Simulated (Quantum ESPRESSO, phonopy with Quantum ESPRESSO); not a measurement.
## GaAs (F-43m): a volume series of phonon spectra

Wanted: mode Grüneisen parameters of GaAs and a free-energy fit over volumes.

What experiment has found for this phase:
- volume expansion coefficient 16.2 1e-6/K, heat capacity C_P per formula unit 46.8 J/mol/K and bulk modulus 74.8 GPa near room temperature (given in “High-Throughput Prediction of Finite-Temperature Properties using the Quasi-Harmonic Approximation”, 2016, arXiv:1603.06924)

Method: DFT LDA, scalar-relativistic, plane waves, GBRV ultrasoft pseudopotentials, in Quantum ESPRESSO 7.5.

This is a report of a sequence of runs, with most program output left out.

## Step 1: Set-up

The structure is cubic, space group F-43m (No. 216). Conventional cell: a = 5.654 Å, b = 5.654 Å, c = 5.654 Å, α = 90.00°, β = 90.00°, γ = 90.00°. Nearest to Ga lie 4 As at 2.45 Å. Nearest to As lie 4 Ga at 2.45 Å. Farther neighbours are not listed.

## Step 2: Probe on a coarse mesh

Before spending time, one coarse run tells the gap and the pressure of the starting cell.

File probe.in:

```
&CONTROL
  calculation = 'scf'
  prefix      = 'x'
  outdir      = './tmp'
  pseudo_dir  = './pseudo'
  tprnfor     = .true.
  tstress     = .true.
  verbosity   = 'high'
/
&SYSTEM
  ibrav       = 0
  nat         = 2
  ntyp        = 2
  ecutwfc     = 34.0
  ecutrho     = 204.0
  occupations = 'smearing'
  smearing    = 'gaussian'
  degauss     = 0.01
/
&ELECTRONS
  conv_thr         = 1.0d-07
  mixing_beta      = 0.7
  electron_maxstep = 100
/
ATOMIC_SPECIES
 Ga     69.7230  Ga.upf
 As     74.9216  As.upf
CELL_PARAMETERS angstrom
     0.000000000    2.826850000    2.826850000
     2.826850000    0.000000000    2.826850000
     2.826850000    2.826850000    0.000000000
ATOMIC_POSITIONS crystal
 Ga     0.000000000   0.000000000   0.000000000
 As     0.250000000   0.250000000   0.250000000
K_POINTS automatic
 6 6 6 0 0 0
```

Launch:

```console
OMP_NUM_THREADS=1 mpirun -n 4 pw.x -nk 4 -in probe.in > probe.out
```

The job ended after 2.6 s (4 MPI ranks of Arm Neoverse V2, shared host; 9.9 s of CPU time).

This step gave:

- volume per atom: 22.59 Å³
- pressure: -2 GPa
- gap on the k-mesh: 0.2835 eV

The start is under -2 GPa at this level and looks like an insulator or semiconductor on this mesh.

## Step 3: Finding the static equilibrium

The vibrations must be taken about the equilibrium of this functional, not about the starting cell, so the structure is relaxed.

File relax.in:

```
&CONTROL
  calculation   = 'vc-relax'
  prefix        = 'x'
  outdir        = './tmp'
  pseudo_dir    = './pseudo'
  tprnfor       = .true.
  tstress       = .true.
  forc_conv_thr = 2.0d-05
  etot_conv_thr = 1.0d-07
  nstep         = 40
/
&SYSTEM
  ibrav       = 0
  nat         = 2
  ntyp        = 2
  ecutwfc     = 34.0
  ecutrho     = 204.0
  occupations = 'smearing'
  smearing    = 'gaussian'
  degauss     = 0.002
/
&ELECTRONS
  conv_thr         = 1.0d-11
  mixing_beta      = 0.7
  electron_maxstep = 100
/
&IONS
/
&CELL
  press_conv_thr = 0.1
/
ATOMIC_SPECIES
 Ga     69.7230  Ga.upf
 As     74.9216  As.upf
CELL_PARAMETERS angstrom
     0.000000000    2.826850000    2.826850000
     2.826850000    0.000000000    2.826850000
     2.826850000    2.826850000    0.000000000
ATOMIC_POSITIONS crystal
 Ga     0.000000000   0.000000000   0.000000000
 As     0.250000000   0.250000000   0.250000000
K_POINTS automatic
 12 12 12 0 0 0
```

Launch:

```console
OMP_NUM_THREADS=1 mpirun -n 4 pw.x -nk 4 -in relax.in > relax.out
```

Run time: 29 s. Hardware: 4 MPI ranks.

The steps of the relaxation:

```csv
step,energy less that of the first step (eV),largest force (eV/Å),volume (Å³)
1,0.0000,0.0000,45.18
2,-0.0030,0.0000,44.81
3,-0.0049,0.0000,44.27
4,-0.0049,0.0000,44.19
5,-0.0049,0.0000,44.19
6,-0.0045,0.0000,44.19
```

```csv
"conventional cell, symmetrised",before,after,change
a (Å),5.654,5.612,-0.7 %
b (Å),5.654,5.612,-0.7 %
c (Å),5.654,5.612,-0.7 %
volume (Å³/atom),22.59,22.10,-2.2 %
```

Final coordinates:

```cif
data_structure
_symmetry_space_group_name_H-M 'P 1'
_symmetry_Int_Tables_number 1
_cell_length_a 3.9684
_cell_length_b 3.9684
_cell_length_c 3.9684
_cell_angle_alpha 60.000
_cell_angle_beta 60.000
_cell_angle_gamma 60.000
_cell_volume 44.19
loop_
_atom_site_label
_atom_site_type_symbol
_atom_site_fract_x
_atom_site_fract_y
_atom_site_fract_z
_atom_site_occupancy
Ga1 Ga 0.00000 0.00000 0.00000 1
As2 As 0.25000 0.25000 0.25000 1
```

This step gave:

- volume per atom: 22.10 Å³
- pressure: -0.038 GPa
- gap on the k-mesh: 0.4544 eV

After the last step pw.x solved the final cell once more on a basis chosen for it, which moves the energy without moving the atoms.

## Step 4: Self-consistent run

A tight ground state at this cell gives the energy of this member; its pressure is the stress at this cutoff, which can carry an offset from the finite basis.

File scf.in:

```
&CONTROL
  calculation = 'scf'
  prefix      = 'x'
  outdir      = './tmp'
  pseudo_dir  = './pseudo'
  tprnfor     = .true.
  tstress     = .true.
/
&SYSTEM
  ibrav       = 0
  nat         = 2
  ntyp        = 2
  ecutwfc     = 34.0
  ecutrho     = 204.0
  occupations = 'smearing'
  smearing    = 'gaussian'
  degauss     = 0.002
/
&ELECTRONS
  conv_thr         = 1.0d-12
  mixing_beta      = 0.7
  electron_maxstep = 100
/
ATOMIC_SPECIES
 Ga     69.7230  Ga.upf
 As     74.9216  As.upf
CELL_PARAMETERS angstrom
     0.000000000    2.806079878    2.806079878
     2.806079878    0.000000000    2.806079878
     2.806079878    2.806079878    0.000000000
ATOMIC_POSITIONS crystal
 Ga     0.000000000   0.000000000   0.000000000
 As     0.250000000   0.250000000   0.250000000
K_POINTS automatic
 12 12 12 0 0 0
```

Launch:

```console
OMP_NUM_THREADS=1 mpirun -n 4 pw.x -nk 4 -in scf.in > scf.out
```

It took 7.9 s on 4 MPI ranks; 31 s of CPU time.

Numbers from this step:

```
pressure : -0.039 GPa
```

On a basis chosen for the relaxed cell the pressure is -0.039 GPa, small enough for phonons.

## Step 5: Forces on a displaced cell, k-mesh 4×4×4

One atom (for the harmonic constants) or a pair of atoms (for the cubic ones) is moved by a few hundredths of an ångström; the forces on all atoms give a column of force constants. The threshold is tight because the forces are small.

System of this step: GaAs. It takes space group Cm (No. 8, monoclinic). The conventional cell has a = 13.747 Å, b = 7.937 Å, c = 7.937 Å, α = 90.00°, β = 125.26°, γ = 90.00°. Ga has 4 As at 2.43 to 2.45 Å nearest. Nearest to Ga lie 4 As at 2.41 to 2.43 Å. Ga has 4 As at 2.43 Å nearest. Nearest to Ga lie 4 As at 2.43 Å. Ga has 4 As at 2.43 Å nearest. Farther neighbours are not listed.

File disp-00002.in:

```
&CONTROL
  calculation = 'scf'
  prefix      = 'x'
  outdir      = './tmp'
  pseudo_dir  = './pseudo'
  tprnfor     = .true.
  disk_io     = 'none'
/
&SYSTEM
  ibrav       = 0
  nat         = 16
  ntyp        = 2
  ecutwfc     = 34.0
  ecutrho     = 204.0
  occupations = 'smearing'
  smearing    = 'gaussian'
  degauss     = 0.002
/
&ELECTRONS
  conv_thr         = 1.0d-11
  mixing_beta      = 0.7
  electron_maxstep = 100
/
ATOMIC_SPECIES
 Ga     69.7230  Ga.upf
 As     74.9216  As.upf
CELL_PARAMETERS angstrom
     0.000000000    5.612159756    5.612159756
     5.612159756    0.000000000    5.612159756
     5.612159756    5.612159756    0.000000000
ATOMIC_POSITIONS crystal
 Ga     0.000000000   0.000000000   0.000000000
 Ga     0.500000000   0.000000000   0.000000000
 Ga     0.000000000   0.500000000   0.000000000
 Ga     0.500000000   0.500000000   0.000000000
 Ga     0.000000000   0.000000000   0.500000000
 Ga     0.500000000   0.000000000   0.500000000
 Ga     0.000000000   0.500000000   0.500000000
 Ga     0.500000000   0.500000000   0.500000000
 As     0.127519910   0.125000000   0.125000000
 As     0.625000000   0.125000000   0.125000000
 As     0.125000000   0.625000000   0.125000000
 As     0.625000000   0.625000000   0.125000000
 As     0.125000000   0.125000000   0.625000000
 As     0.625000000   0.125000000   0.625000000
 As     0.125000000   0.625000000   0.625000000
 As     0.625000000   0.625000000   0.625000000
K_POINTS automatic
 4 4 4 0 0 0
```

Launch:

```console
OMP_NUM_THREADS=1 mpirun -n 2 pw.x -nk 2 -in disp-00002.in > disp-00002.out
```

The job ended after 9.6 min (2 MPI ranks; 19 min of CPU time).

This step gave:

| Quantity | Value |
| --- | --- |
| gap on the k-mesh | 0.4452 eV |

Force by atom:

```csv
atom,x (eV/Å),y (eV/Å),z (eV/Å),size
Ga1,0.050,0.060,0.060,0.098
Ga2,-0.055,0.063,0.063,0.105
Ga3,0.000,0.009,0.009,0.013
Ga4,0.000,-0.003,-0.003,0.004
Ga5,0.000,0.009,0.009,0.013
Ga6,0.000,-0.003,-0.003,0.004
Ga7,-0.003,0.000,0.000,0.003
Ga8,0.003,0.000,0.000,0.003
As9,0.005,-0.158,-0.158,0.223
As10,0.000,0.015,0.015,0.021
As11,0.008,-0.003,0.007,0.011
As12,-0.008,0.007,-0.003,0.011
As13,0.008,0.007,-0.003,0.011
As14,-0.008,-0.003,0.007,0.011
As15,0.000,-0.001,-0.001,0.002
As16,0.000,0.001,0.001,0.001
```

At this level the gap is 0.45 eV on the k-mesh of the self-consistent run, which can miss the band edges.

## Step 6: Forces on a displaced cell, k-mesh 4×4×4 (run 2)

disp-00001.in, as its differences from disp-00002.in of step 5:

```diff
@@ -31,3 +31,3 @@
 ATOMIC_POSITIONS crystal
- Ga     0.000000000   0.000000000   0.000000000
+ Ga     0.002519910   0.000000000   0.000000000
  Ga     0.500000000   0.000000000   0.000000000
@@ -39,3 +39,3 @@
  Ga     0.500000000   0.500000000   0.500000000
- As     0.127519910   0.125000000   0.125000000
+ As     0.125000000   0.125000000   0.125000000
  As     0.625000000   0.125000000   0.125000000
```

Launch:

```console
OMP_NUM_THREADS=1 mpirun -n 2 pw.x -nk 2 -in disp-00001.in > disp-00001.out
```

It took 9.8 min on 2 MPI ranks.

## Step 7: Phonons, k-mesh 8×8×8, supercell k mesh 4×4×4

This step: DFT LDA, scalar-relativistic, plane waves, GBRV ultrasoft pseudopotentials (phonopy with Quantum ESPRESSO 4.10.0 / 7.5).

It took 9.8 min on 4 threads.

Numbers from this step:

```
point group                              : -43m
highest frequency                        : 269.9 cm⁻¹
Debye temperature from the second moment : 372 K
lowest frequency on the path             : 0 cm⁻¹
zero-point energy                        : 0.06763 eV/cell
Γ frequencies                            : 0, 0, 0, 269.8, 269.8, 269.8 cm⁻¹ (negative: imaginary)
```

Phonopy, no LO-TO term. The phonon branches at the labelled points (cm⁻¹):

```csv
point,branch 1,branch 2,branch 3,branch 4,branch 5,branch 6
Γ,0,0,0,270,270,270
halfway,54,54,135,263,263,267
X,74,74,221,237,254,254
halfway,73,91,217,229,254,259
U,70,119,206,221,256,265
jump to K,70,119,206,221,256,265
halfway,45,78,137,259,265,266
Γ,0,0,0,270,270,270
halfway,41,41,125,265,266,266
L,59,59,206,237,262,262
halfway,68,106,197,228,260,266
W,94,114,210,210,258,264
halfway,84,94,215,223,256,260
X,74,74,221,237,254,254
```

Harmonic. Thermo, by row:

```csv
T (K),F_vib (meV/atom),S (J/mol-atom/K),C_V (J/mol-atom/K)
0,33.82,0,0
50,33.07,4.251,6.963
100,29,11.52,14.52
150,21.22,18.35,18.96
200,10.16,24.15,21.21
250,-3.65,29.02,22.43
300,-19.8,33.18,23.15
350,-37.95,36.79,23.6
400,-57.85,39.96,23.9
450,-79.3,42.79,24.11
500,-102.1,45.34,24.27
550,-126.2,47.65,24.38
600,-151.5,49.78,24.47
650,-177.8,51.74,24.54
700,-205.1,53.56,24.59
750,-233.3,55.26,24.64
800,-262.4,56.85,24.67
850,-292.2,58.35,24.7
900,-322.8,59.76,24.73
950,-354.1,61.1,24.75
1000,-386.1,62.37,24.77
```

The modes has structure finer than the step of the table below, so its rows give means over 10 cm⁻¹, whole bins alone (the curve runs from -10 to 288 cm⁻¹). Peaks (cm⁻¹: height): As 68.7: 0.0201, 263.6: 0.105; Ga 70.6: 0.0226, 263.6: 0.106.

Phonopy on the run's constants, 17x17x17 mesh, Gaussian sigma 2.1 cm⁻¹. The modes by wavenumber; means over each step; values in 1/cm⁻¹/cell:

```csv
wavenumber (cm⁻¹),As,Ga
0,3.3e-5,3.1e-5
10,3.1e-4,2.9e-4
20,0.00113,0.00106
30,0.00267,0.00256
40,0.00483,0.00475
50,0.00938,0.00951
60,0.0187,0.0199
70,0.0192,0.0217
80,0.0123,0.0142
90,0.00860,0.00963
100,0.00802,0.00846
110,0.00849,0.00871
120,0.00740,0.00741
130,0.00208,0.00195
140,0.00206,0.00186
150,0.00278,0.00253
160,0.00348,0.00316
170,0.00462,0.00421
180,0.00642,0.00590
190,0.0104,0.00975
200,0.0114,0.00997
210,0.00504,0.00260
220,0.00675,0.00652
230,0.0107,0.0122
240,0.0101,0.0112
250,0.0131,0.0128
260,0.0749,0.0711
270,0.0351,0.0363
280,2.0e-5,2.2e-5
```

No LO-TO term. The modes at Γ (shares of kinetic energy by element, %):

```csv
mode,frequency (cm⁻¹),symmetry,Ga %,As %
1,0.0,T2,48,52
2,0.0,T2,48,52
3,0.0,T2,48,52
4,269.8,T2,52,48
5,269.8,T2,52,48
6,269.8,T2,52,48
```

Displacements in mode 5 (269.8 cm⁻¹), the largest set to 1:
```
Ga1  0.00  0.13  1.00
As2  0.00 -0.12 -0.93
```

No mode is imaginary beyond numerical noise along the path.

The time given is that of the 2 pw.x runs on displaced cells behind this step.

## Step 8: Ground state at this cell, V/V0 1.015

This step: DFT LDA, scalar-relativistic, plane waves, GBRV ultrasoft pseudopotentials (Quantum ESPRESSO 7.5).

System of this step: GaAs. The structure is cubic, space group F-43m (No. 216). The conventional cell has a = 5.640 Å, b = 5.640 Å, c = 5.640 Å, α = 90.00°, β = 90.00°, γ = 90.00°. Nearest to Ga lie 4 As at 2.44 Å. As has 4 Ga at 2.44 Å nearest. Farther neighbours are not listed.

Changes to scf.in since step 4:

```diff
@@ -27,5 +27,5 @@
 CELL_PARAMETERS angstrom
-     0.000000000    2.806079878    2.806079878
-     2.806079878    0.000000000    2.806079878
-     2.806079878    2.806079878    0.000000000
+     0.000000000    2.820040704    2.820040704
+     2.820040704    0.000000000    2.820040704
+     2.820040704    2.820040704    0.000000000
 ATOMIC_POSITIONS crystal
```

Launch:

```console
OMP_NUM_THREADS=1 mpirun -n 4 pw.x -nk 4 -in scf.in > scf.out
```

The job ended after 9.1 s (4 MPI ranks).

At this level the gap is 0.34 eV on the k-mesh of the self-consistent run, which can miss the band edges.

## Step 9: Forces on a displaced cell, k-mesh 4×4×4 (run 3)

System of this step: GaAs. It takes space group Cm (No. 8, monoclinic). The conventional cell has a = 13.815 Å, b = 7.976 Å, c = 7.976 Å, α = 90.00°, β = 125.26°, γ = 90.00°. Nearest to Ga lie 4 As at 2.43 to 2.46 Å. Nearest to Ga lie 4 As at 2.44 Å. Ga has 4 As at 2.44 Å nearest. Nearest to Ga lie 4 As at 2.44 Å. Farther neighbours are not listed.

Changes to disp-00001.in since step 6:

```diff
@@ -27,7 +27,7 @@
 CELL_PARAMETERS angstrom
-     0.000000000    5.612159756    5.612159756
-     5.612159756    0.000000000    5.612159756
-     5.612159756    5.612159756    0.000000000
+     0.000000000    5.640081408    5.640081408
+     5.640081408    0.000000000    5.640081408
+     5.640081408    5.640081408    0.000000000
 ATOMIC_POSITIONS crystal
- Ga     0.002519910   0.000000000   0.000000000
+ Ga     0.002507435   0.000000000   0.000000000
  Ga     0.500000000   0.000000000   0.000000000
```

Launch:

```console
OMP_NUM_THREADS=1 mpirun -n 2 pw.x -nk 2 -in disp-00001.in > disp-00001.out
```

Elapsed: 9.6 min, on 2 MPI ranks.

## Step 10: Lattice dynamics at this volume, k-mesh 8×8×8, supercell k mesh 4×4×4

This step: DFT LDA, scalar-relativistic, plane waves, GBRV ultrasoft pseudopotentials (phonopy with Quantum ESPRESSO 4.10.0 / 7.5).

It took 9.7 min on 4 threads; 39 min of CPU time.

No mode is imaginary beyond numerical noise along the path. The highest zone-centre mode (no LO–TO term) moved by -1.9 % for a volume change of +1.5 %.

The time given is that of the 2 pw.x runs on displaced cells behind this step.

## Step 11: Self-consistent run, V/V0 0.985

This step: DFT LDA, scalar-relativistic, plane waves, GBRV ultrasoft pseudopotentials (Quantum ESPRESSO 7.5).

System of this step: GaAs. Symmetry: F-43m, No. 216, cubic system. Conventional cell: a = 5.584 Å, b = 5.584 Å, c = 5.584 Å, α = 90.00°, β = 90.00°, γ = 90.00°. Ga has 4 As at 2.42 Å nearest. Nearest to As lie 4 Ga at 2.42 Å. Farther neighbours are not listed.

Changes to scf.in since step 8:

```diff
@@ -27,5 +27,5 @@
 CELL_PARAMETERS angstrom
-     0.000000000    2.820040704    2.820040704
-     2.820040704    0.000000000    2.820040704
-     2.820040704    2.820040704    0.000000000
+     0.000000000    2.791978736    2.791978736
+     2.791978736    0.000000000    2.791978736
+     2.791978736    2.791978736    0.000000000
 ATOMIC_POSITIONS crystal
```

Launch:

```console
OMP_NUM_THREADS=1 mpirun -n 4 pw.x -nk 4 -in scf.in > scf.out
```

It took 8 s on 4 MPI ranks; 32 s of CPU time.

The run ends at a pressure of 1.12 GPa.

## Step 12: A displaced supercell, k-mesh 4×4×4

System of this step: GaAs. Symmetry: Cm, No. 8, monoclinic system. The conventional cell has a = 13.678 Å, b = 7.897 Å, c = 7.897 Å, α = 90.00°, β = 125.26°, γ = 90.00°. Nearest to Ga lie 4 As at 2.40 to 2.43 Å. Ga has 4 As at 2.42 Å nearest. Ga has 4 As at 2.42 Å nearest. Farther neighbours are not listed.

Changes to disp-00001.in since step 9:

```diff
@@ -27,7 +27,7 @@
 CELL_PARAMETERS angstrom
-     0.000000000    5.640081408    5.640081408
-     5.640081408    0.000000000    5.640081408
-     5.640081408    5.640081408    0.000000000
+     0.000000000    5.583957472    5.583957472
+     5.583957472    0.000000000    5.583957472
+     5.583957472    5.583957472    0.000000000
 ATOMIC_POSITIONS crystal
- Ga     0.002507435   0.000000000   0.000000000
+ Ga     0.002532637   0.000000000   0.000000000
  Ga     0.500000000   0.000000000   0.000000000
```

Launch:

```console
OMP_NUM_THREADS=1 mpirun -n 2 pw.x -nk 2 -in disp-00001.in > disp-00001.out
```

It took 9.1 min on 2 MPI ranks; 18 min of CPU time.

## Step 13: Lattice dynamics at this volume, k-mesh 8×8×8, supercell k mesh 4×4×4 (run 2)

This step: DFT LDA, scalar-relativistic, plane waves, GBRV ultrasoft pseudopotentials (phonopy with Quantum ESPRESSO 4.10.0 / 7.5).

Wall time 9.5 min (4 threads).

No mode is imaginary beyond numerical noise along the path. The highest zone-centre mode (no LO–TO term) moved by +1.8 % for a volume change of -1.5 %.

The time given is that of the 2 pw.x runs on displaced cells behind this step.

## Step 14: Ground state at this cell, V/V0 1.03

This step: DFT LDA, scalar-relativistic, plane waves, GBRV ultrasoft pseudopotentials (Quantum ESPRESSO 7.5).

System of this step: GaAs. Symmetry: F-43m, No. 216, cubic system. The conventional cell has a = 5.668 Å, b = 5.668 Å, c = 5.668 Å, α = 90.00°, β = 90.00°, γ = 90.00°. Ga has 4 As at 2.45 Å nearest. Nearest to As lie 4 Ga at 2.45 Å. Farther neighbours are not listed.

Changes to scf.in since step 11:

```diff
@@ -27,5 +27,5 @@
 CELL_PARAMETERS angstrom
-     0.000000000    2.791978736    2.791978736
-     2.791978736    0.000000000    2.791978736
-     2.791978736    2.791978736    0.000000000
+     0.000000000    2.833864654    2.833864654
+     2.833864654    0.000000000    2.833864654
+     2.833864654    2.833864654    0.000000000
 ATOMIC_POSITIONS crystal
```

Launch:

```console
OMP_NUM_THREADS=1 mpirun -n 4 pw.x -nk 4 -in scf.in > scf.out
```

Run time: 9 s. Hardware: 4 MPI ranks; 36 s of CPU time.

The run ends at a pressure of -2.09 GPa.

## Step 15: A displaced supercell, k-mesh 6×6×6

System of this step: GaAs. The structure is monoclinic, space group Cm (No. 8). The conventional cell has a = 13.883 Å, b = 8.015 Å, c = 8.015 Å, α = 90.00°, β = 125.26°, γ = 90.00°. Nearest to Ga lie 4 As at 2.44 to 2.47 Å. Nearest to Ga lie 4 As at 2.45 Å. Ga has 4 As at 2.45 Å nearest. Nearest to Ga lie 4 As at 2.45 Å. Farther neighbours are not listed.

Changes to disp-00001.in since step 12:

```diff
@@ -27,7 +27,7 @@
 CELL_PARAMETERS angstrom
-     0.000000000    5.583957472    5.583957472
-     5.583957472    0.000000000    5.583957472
-     5.583957472    5.583957472    0.000000000
+     0.000000000    5.667729308    5.667729308
+     5.667729308    0.000000000    5.667729308
+     5.667729308    5.667729308    0.000000000
 ATOMIC_POSITIONS crystal
- Ga     0.002532637   0.000000000   0.000000000
+ Ga     0.002495203   0.000000000   0.000000000
  Ga     0.500000000   0.000000000   0.000000000
@@ -48,2 +48,2 @@
 K_POINTS automatic
- 4 4 4 0 0 0
+ 6 6 6 0 0 0
```

Launch:

```console
OMP_NUM_THREADS=1 mpirun -n 2 pw.x -nk 2 -in disp-00001.in > disp-00001.out
```

It took 28 min on 2 MPI ranks; 55 min of CPU time.

## Step 16: Lattice dynamics at this volume, k-mesh 12×12×12, supercell k mesh 6×6×6

This step: DFT LDA, scalar-relativistic, plane waves, GBRV ultrasoft pseudopotentials (phonopy with Quantum ESPRESSO 4.10.0 / 7.5).

Elapsed: 28 min, on 4 threads; 1.8 h of CPU time.

Phonopy, no LO-TO term. Phonon branches along the path, in cm⁻¹:

```csv
point,branch 1,branch 2,branch 3,branch 4,branch 5,branch 6
Γ,0,0,0,260,260,260
halfway,55,55,130,252,252,257
X,77,77,213,229,242,242
halfway,76,93,210,221,242,247
U,73,120,199,212,244,252
jump to K,73,120,199,212,244,252
halfway,47,78,133,249,254,255
Γ,0,0,0,260,260,260
halfway,42,42,122,254,256,256
L,61,61,202,225,251,251
halfway,70,106,192,218,248,253
W,95,116,202,202,246,252
halfway,86,96,207,215,244,248
X,77,77,213,229,242,242
```

No mode is imaginary beyond numerical noise along the path. The highest zone-centre mode (no LO–TO term) moved by -3.7 % for a volume change of +3.0 %.

The time given is that of the 2 pw.x runs on displaced cells behind this step.

(Continued in part 2 of 2.)

[Logs are printed without paths, hosts, clocks, repeated set-up lines and the standing remarks that a program may print on its own settings, such as how far it seeks lower states.]

[Hosts, paths, dates, database ids (printed as entryN), source tags and the programs' standing remarks are cut or masked in the printed files.]

[A step with changed settings may run another functional than the one named; its input shows which.]

[Of the runs on displaced cells, only some may be shown.]
